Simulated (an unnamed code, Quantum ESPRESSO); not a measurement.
**LiBr (P6_3mc): modes at Γ and the response to a field**

Which modes does LiBr (P6_3mc) have at the zone centre?

Main program and level: Quantum ESPRESSO 7.5; DFT LDA, scalar-relativistic, plane waves, JTH PAW pseudopotentials.

**1. Set-up**

Symmetry: P6_3mc, No. 186, hexagonal system. The conventional cell has a = 4.140 Å, b = 4.140 Å, c = 6.693 Å, α = 90.00°, β = 90.00°, γ = 120.00°. Nearest to Li lie 4 Br at 2.52 to 2.54 Å. Br has 4 Li at 2.52 to 2.54 Å nearest. Farther neighbours and most contacts between anions are not listed.

**2. A first look**

A cheap run with smearing and empty bands tells whether the crystal has a gap, which decides between fixed occupations and smearing later on.

probe.in reads:

```
&control
   calculation = 'scf'
   prefix = 'x'
   outdir = './tmp'
   pseudo_dir = './pseudo'
   tprnfor = .true.
   tstress = .true.
   verbosity = 'high'
/
&system
   ibrav = 4
   celldm(1) = 7.82322234
   celldm(3) = 1.61678746
   nat = 4
   ntyp = 2
   ecutwfc = 50.0
   ecutrho = 250.0
   occupations = 'smearing'
   smearing = 'gaussian'
   degauss = 0.01
/
&electrons
   conv_thr = 1.0d-07
   mixing_beta = 0.7
   electron_maxstep = 100
/
ATOMIC_SPECIES
 Li      6.9400  Li.upf
 Br     79.9040  Br.upf
ATOMIC_POSITIONS crystal
 Li     0.666666670   0.333333330   0.876875240
 Li     0.333333330   0.666666670   0.376875240
 Br     0.666666670   0.333333330   0.498122760
 Br     0.333333330   0.666666670   0.998122760
K_POINTS automatic
 6 6 4 0 0 0
```

Started as:

```bash
> OMP_NUM_THREADS=1 mpirun -n 4 pw.x -nk 4 -in probe.in > probe.out
```

Output:

```text
[banners, grids, parts of the stress and lines that vanish by symmetry left out]
Program PWSCF v.7.5
     file Li.upf: wavefunction(s)  1S 2S 0S 2P 0P renormalized
     file Br.upf: wavefunction(s)  4S 0S 4P 0P renormalized
[...]
kinetic-energy cutoff     =      50.0000  Ry
     charge density cutoff     =     250.0000  Ry
     scf convergence threshold =      1.0E-07
[...]
Exchange-correlation= SLA PW NOGX NOGC
                           (   1   4   0   0   0   0   0)
[...]
12 Sym. Ops. (no inversion) found ( 6 have fractional translation)
[...]
(     0          1          0      )
                  (     0          0          1      )
[...]
(  0.0000000  1.0000000  0.0000000 )
                  (  0.0000000  0.0000000  1.0000000 )
[...]
(     0         -1          0      )       (  0.0000000 )
[...]
(     0          0          1      )
[...]
( -0.8660254 -0.5000000  0.0000000 )
                  (  0.0000000  0.0000000  1.0000000 )
[...]
number of k points=    21  Gaussian smearing, width (Ry)=  0.0100
[...]
End of self-consistent calculation
[...]
the Fermi energy is     3.7282 ev
!    total energy              =    -425.46605329 Ry
[...]
convergence has been achieved in   6 iterations
[...]
atom    1 type  1   force =     0.00000000    0.00000000   -0.00013081
     atom    2 type  1   force =     0.00000000    0.00000000   -0.00013081
     atom    3 type  2   force =     0.00000000    0.00000000    0.00013081
     atom    4 type  2   force =     0.00000000    0.00000000    0.00013081
[...]
Total force =     0.000262     Total SCF correction =     0.000023
[...]
total   stress  (Ry/bohr**3)                   (kbar)     P=      -16.42
[...]
XML data file, charge density, pseudopotentials, collected wavefunctions

   JOB DONE.
```

Elapsed: 4.7 s, on 4 MPI ranks of Arm Neoverse V2, shared host; 19 s of CPU time.

Numbers from this step:

| Quantity | Value |
| --- | --- |
| volume per atom | 24.84 Å³ |
| pressure | -1.642 GPa |
| gap on the k-mesh | 4.625 eV |

A gap of 4.6 eV opens on this mesh, so the crystal is taken as an insulator; the start stands at -1.6 GPa.

**3. Relaxing the cell and atoms**

Frequencies change by per cents with a per cent of volume, so the structure is first brought to rest at this level of theory.

relax.in reads:

```
&control
   calculation = 'vc-relax'
   prefix = 'x'
   outdir = './tmp'
   pseudo_dir = './pseudo'
   tprnfor = .true.
   tstress = .true.
   forc_conv_thr = 2.0d-05
   etot_conv_thr = 1.0d-07
   nstep = 40
/
&system
   ibrav = 4
   celldm(1) = 7.82322234
   celldm(3) = 1.61678746
   nat = 4
   ntyp = 2
   ecutwfc = 50.0
   ecutrho = 250.0
   occupations = 'fixed'
   nbnd = 12
/
&electrons
   conv_thr = 1.0d-11
   mixing_beta = 0.7
   electron_maxstep = 100
/
&ions
/
&cell
   press_conv_thr = 0.1
/
ATOMIC_SPECIES
 Li      6.9400  Li.upf
 Br     79.9040  Br.upf
ATOMIC_POSITIONS crystal
 Li     0.666666670   0.333333330   0.876875240
 Li     0.333333330   0.666666670   0.376875240
 Br     0.666666670   0.333333330   0.498122760
 Br     0.333333330   0.666666670   0.998122760
K_POINTS automatic
 6 6 4 0 0 0
```

Started as:

```bash
> OMP_NUM_THREADS=1 mpirun -n 4 pw.x -nk 4 -in relax.in > relax.out
```

Output:

```text
[banners, grids, parts of the stress and lines that vanish by symmetry left out]
[banner, memory and clock lines left out]
Program PWSCF v.7.5

[...]
kinetic-energy cutoff     =      50.0000  Ry
     charge density cutoff     =     250.0000  Ry
     scf convergence threshold =      1.0E-11
[...]
energy convergence thresh.=      1.0E-07
     force convergence thresh. =      2.0E-05
     press convergence thresh. =      1.0E-01
     Exchange-correlation= SLA PW NOGX NOGC
                           (   1   4   0   0   0   0   0)
[...]
12 Sym. Ops. (no inversion) found ( 6 have fractional translation)
[...]
number of k points=    21
[...]
End of self-consistent calculation
[...]
highest occupied, lowest unoccupied level (ev):     0.0009    4.6253
!    total energy              =    -425.46605329 Ry
[...]
convergence has been achieved in   9 iterations
[...]
atom    1 type  1   force =     0.00000000   -0.00000000   -0.00013385
     atom    2 type  1   force =     0.00000000    0.00000000   -0.00013385
     atom    3 type  2   force =    -0.00000000   -0.00000000    0.00013385
     atom    4 type  2   force =    -0.00000000   -0.00000000    0.00013385
     Total force =     0.000268     Total SCF correction =     0.000000
[...]
total   stress  (Ry/bohr**3)                   (kbar)     P=      -16.35
[...]
number of bfgs steps    =   0
[...]
CELL_PARAMETERS (alat=  7.82322234)
[...]
ATOMIC_POSITIONS (crystal)
Li               0.6666666700        0.3333333300        0.8768646577
Li               0.3333333300        0.6666666700        0.3768646577
Br               0.6666666700        0.3333333300        0.4981333423
Br               0.3333333300        0.6666666700        0.9981333423
[...]
New effective cutoffs (rho, wfc):  251.19   50.28
[...]
End of self-consistent calculation
[...]
highest occupied, lowest unoccupied level (ev):     0.0594    4.7048
!    total energy              =    -425.46664517 Ry
[...]
convergence has been achieved in   8 iterations
[...]
atom    1 type  1   force =    -0.00000000    0.00000000   -0.00010793
     atom    2 type  1   force =     0.00000000   -0.00000000   -0.00010793
     atom    3 type  2   force =     0.00000000    0.00000000    0.00010793
     atom    4 type  2   force =    -0.00000000   -0.00000000    0.00010793
     Total force =     0.000216     Total SCF correction =     0.000000
[...]
total   stress  (Ry/bohr**3)                   (kbar)     P=      -14.84
[...]
number of bfgs steps    =   1
[...]
WARNING: bfgs curvature condition failed, Theta= 0.886
[...]
CELL_PARAMETERS (alat=  7.82322234)
[...]
ATOMIC_POSITIONS (crystal)
[...]
New effective cutoffs (rho, wfc):  253.33   50.72
[...]
End of self-consistent calculation
[...]
highest occupied, lowest unoccupied level (ev):     0.1485    4.8258
!    total energy              =    -425.46741570 Ry
[...]
convergence has been achieved in   9 iterations
[...]
atom    1 type  1   force =     0.00000000   -0.00000000   -0.00006371
     atom    2 type  1   force =     0.00000000   -0.00000000   -0.00006371
     atom    3 type  2   force =    -0.00000000    0.00000000    0.00006371
     atom    4 type  2   force =     0.00000000   -0.00000000    0.00006371
     Total force =     0.000127     Total SCF correction =     0.000000
[...]
total   stress  (Ry/bohr**3)                   (kbar)     P=       -0.18
[...]
number of bfgs steps    =  12
[...]
highest occupied, lowest unoccupied level (ev):     0.5895    5.3918
!    total energy              =    -425.46902611 Ry
[...]
convergence has been achieved in   6 iterations
[...]
Total force =     0.000217     Total SCF correction =     0.000000
[...]
total   stress  (Ry/bohr**3)                   (kbar)     P=       -0.06
[...]
number of bfgs steps    =  13
[...]
highest occupied, lowest unoccupied level (ev):     0.5918    5.3944
!    total energy              =    -425.46902624 Ry
[...]
convergence has been achieved in   6 iterations
[...]
Total force =     0.000178     Total SCF correction =     0.000000
[...]
total   stress  (Ry/bohr**3)                   (kbar)     P=       -0.00
[...]
number of bfgs steps    =  14
[...]
New effective cutoffs (rho, wfc):  265.23   53.21
[...]
highest occupied, lowest unoccupied level (ev):     0.5929    5.3964
!    total energy              =    -425.46902635 Ry
[...]
convergence has been achieved in   6 iterations
[...]
Total force =     0.000092     Total SCF correction =     0.000000
[...]
total   stress  (Ry/bohr**3)                   (kbar)     P=        0.05
[...]
number of bfgs steps    =  15
[...]
CELL_PARAMETERS (alat=  7.82322234)
[...]
ATOMIC_POSITIONS (crystal)
[...]
New effective cutoffs (rho, wfc):  265.23   53.21
[...]
End of self-consistent calculation
[...]
highest occupied, lowest unoccupied level (ev):     0.5924    5.3963
!    total energy              =    -425.46902639 Ry
[...]
convergence has been achieved in   5 iterations
[...]
atom    1 type  1   force =     0.00000000    0.00000000   -0.00001886
     atom    2 type  1   force =    -0.00000000    0.00000000   -0.00001886
     atom    3 type  2   force =    -0.00000000   -0.00000000    0.00001886
     atom    4 type  2   force =     0.00000000   -0.00000000    0.00001886
     Total force =     0.000038     Total SCF correction =     0.000000
[...]
total   stress  (Ry/bohr**3)                   (kbar)     P=        0.05
[...]
bfgs converged in  17 scf cycles and  16 bfgs steps
[...]
End of BFGS Geometry Optimization
     Final enthalpy           =    -425.4690263939 Ry
     File ./tmp/x.bfgs deleted, as requested
[...]
CELL_PARAMETERS (alat=  7.82322234)
[...]
ATOMIC_POSITIONS (crystal)
[...]
Br               0.6666666700        0.3333333300        0.4972150188
Br               0.3333333300        0.6666666700        0.9972150188
[...]
Final scf calculation at the relaxed structure.
[...]
kinetic-energy cutoff     =      50.0000  Ry
     charge density cutoff     =     250.0000  Ry
     scf convergence threshold =      1.1E-13
[...]
press convergence thresh. =      1.0E-01
     Exchange-correlation= SLA PW NOGX NOGC
                           (   1   4   0   0   0   0   0)
[...]
12 Sym. Ops. (no inversion) found ( 6 have fractional translation)
[...]
number of k points=    21
[...]
End of self-consistent calculation
[...]
highest occupied, lowest unoccupied level (ev):     0.5924    5.3963
!    total energy              =    -425.46872842 Ry
[...]
convergence has been achieved in  11 iterations
[...]
atom    1 type  1   force =    -0.00000000   -0.00000000   -0.00002011
     atom    2 type  1   force =    -0.00000000   -0.00000000   -0.00002011
     atom    3 type  2   force =    -0.00000000   -0.00000000    0.00002011
     atom    4 type  2   force =     0.00000000    0.00000000    0.00002011
     Total force =     0.000040     Total SCF correction =     0.000000
[...]
total   stress  (Ry/bohr**3)                   (kbar)     P=       -0.33
[...]
XML data file, charge density, pseudopotentials, collected wavefunctions
```

Run time: 63 s. Hardware: 4 MPI ranks; 4.2 min of CPU time.

The steps of the relaxation:

```tsv
step	energy less that of the first step (eV)	largest force (eV/Å)	pressure (GPa)	volume (Å³)
1	0.0000	0.0034	-1.64	99.34
2	-0.0081	0.0028	-1.48	98.52
3	-0.0185	0.0016	-1.25	97.29
4	-0.0305	0.0004	-0.86	95.48
5	-0.0397	0.0042	-0.22	92.81
6	-0.0403	0.0055	0.01	91.92
7	-0.0403	0.0052	0.00	91.97
8	-0.0403	0.0047	-0.01	92.01
9	-0.0403	0.0039	-0.02	92.05
10	-0.0404	0.0026	-0.03	92.07
11	-0.0404	0.0011	-0.03	92.08
12	-0.0404	0.0005	-0.03	92.08
13	-0.0404	0.0024	-0.02	92.04
14	-0.0404	0.0028	-0.01	92.00
15	-0.0404	0.0023	0.00	91.97
16	-0.0405	0.0012	0.01	91.95
17	-0.0405	0.0005	0.01	91.96
18	-0.0364	0.0005	-0.03	91.96
```

```tsv
conventional cell, symmetrised	before	after	change
a (Å)	4.140	4.047	-2.3 %
b (Å)	4.140	4.047	-2.3 %
c (Å)	6.693	6.484	-3.1 %
volume (Å³/atom)	24.84	22.99	-7.4 %
```

Final coordinates:

```cif
data_structure
_symmetry_space_group_name_H-M 'P 1'
_symmetry_Int_Tables_number 1
_cell_length_a 4.0466
_cell_length_b 4.0466
_cell_length_c 6.4843
_cell_angle_alpha 90.000
_cell_angle_beta 90.000
_cell_angle_gamma 120.000
_cell_volume 91.96
loop_
_atom_site_label
_atom_site_type_symbol
_atom_site_fract_x
_atom_site_fract_y
_atom_site_fract_z
_atom_site_occupancy
Li1 Li 0.66667 0.33333 0.87778 1
Li2 Li 0.33333 0.66667 0.37778 1
Br3 Br 0.66667 0.33333 0.49722 1
Br4 Br 0.33333 0.66667 0.99721 1
```

The last row of the table of steps is pw.x's closing run on a basis chosen anew for the final cell, so its energy can jump.

Numbers from this step:

| Property | Result |
| --- | --- |
| volume per atom | 22.99 Å³ |
| pressure | -0.03300 GPa |
| gap on the k-mesh | 4.804 eV |

The volume changes by -7.4 % from the cell with which this run began.

**4. Self-consistent run for the response**

The response is built on this ground state, so it is converged far tighter than an energy would need. With a gap, occupations are fixed, which also allows the response to an electric field.

scf.in reads:

```
&control
   calculation = 'scf'
   prefix = 'x'
   outdir = './tmp'
   pseudo_dir = './pseudo'
   tprnfor = .true.
   tstress = .true.
/
&system
   ibrav = 4
   celldm(1) = 7.64701082
   celldm(3) = 1.6023993
   nat = 4
   ntyp = 2
   ecutwfc = 50.0
   ecutrho = 250.0
   occupations = 'fixed'
   nbnd = 12
/
&electrons
   conv_thr = 1.0d-12
   mixing_beta = 0.7
   electron_maxstep = 100
/
ATOMIC_SPECIES
 Li      6.9400  Li.upf
 Br     79.9040  Br.upf
ATOMIC_POSITIONS crystal
 Li     0.666666667   0.333333333   0.877782981
 Li     0.333333333   0.666666667   0.377782981
 Br     0.666666667   0.333333333   0.497215019
 Br     0.333333333   0.666666667   0.997215019
K_POINTS automatic
 6 6 4 0 0 0
```

Started as:

```bash
> OMP_NUM_THREADS=1 mpirun -n 4 pw.x -nk 4 -in scf.in > scf.out
```

Output:

```text
[banners, grids, parts of the stress and lines that vanish by symmetry left out]
[banner, memory and clock lines left out]
Program PWSCF v.7.5

[...]
kinetic-energy cutoff     =      50.0000  Ry
     charge density cutoff     =     250.0000  Ry
     scf convergence threshold =      1.0E-12
[...]
Exchange-correlation= SLA PW NOGX NOGC
                           (   1   4   0   0   0   0   0)
[...]
12 Sym. Ops. (no inversion) found ( 6 have fractional translation)
[...]
number of k points=    21
[...]
End of self-consistent calculation
[...]
highest occupied, lowest unoccupied level (ev):     0.5924    5.3963
!    total energy              =    -425.46872842 Ry
[...]
convergence has been achieved in  10 iterations
[...]
atom    1 type  1   force =     0.00000000    0.00000000   -0.00002003
     atom    2 type  1   force =    -0.00000000   -0.00000000   -0.00002003
     atom    3 type  2   force =     0.00000000    0.00000000    0.00002003
     atom    4 type  2   force =    -0.00000000   -0.00000000    0.00002003
     Total force =     0.000040     Total SCF correction =     0.000000
[...]
total   stress  (Ry/bohr**3)                   (kbar)     P=       -0.33
[...]
XML data file, charge density, pseudopotentials, collected wavefunctions
```

Run time: 5.7 s. Hardware: 4 MPI ranks.

The cell stands at -0.033 GPa, close enough for phonons.

(Part 1 of 3 ends here.)

[Host names and launcher messages were left out of these logs when they were recorded.]

[Logs are printed without paths, hosts, clocks, repeated set-up lines and the standing remarks that a program may print on its own settings, such as how far it seeks lower states.]

[Hosts, paths, dates, database ids (printed as entryN), source tags and the programs' standing remarks are cut or masked in the printed files.]
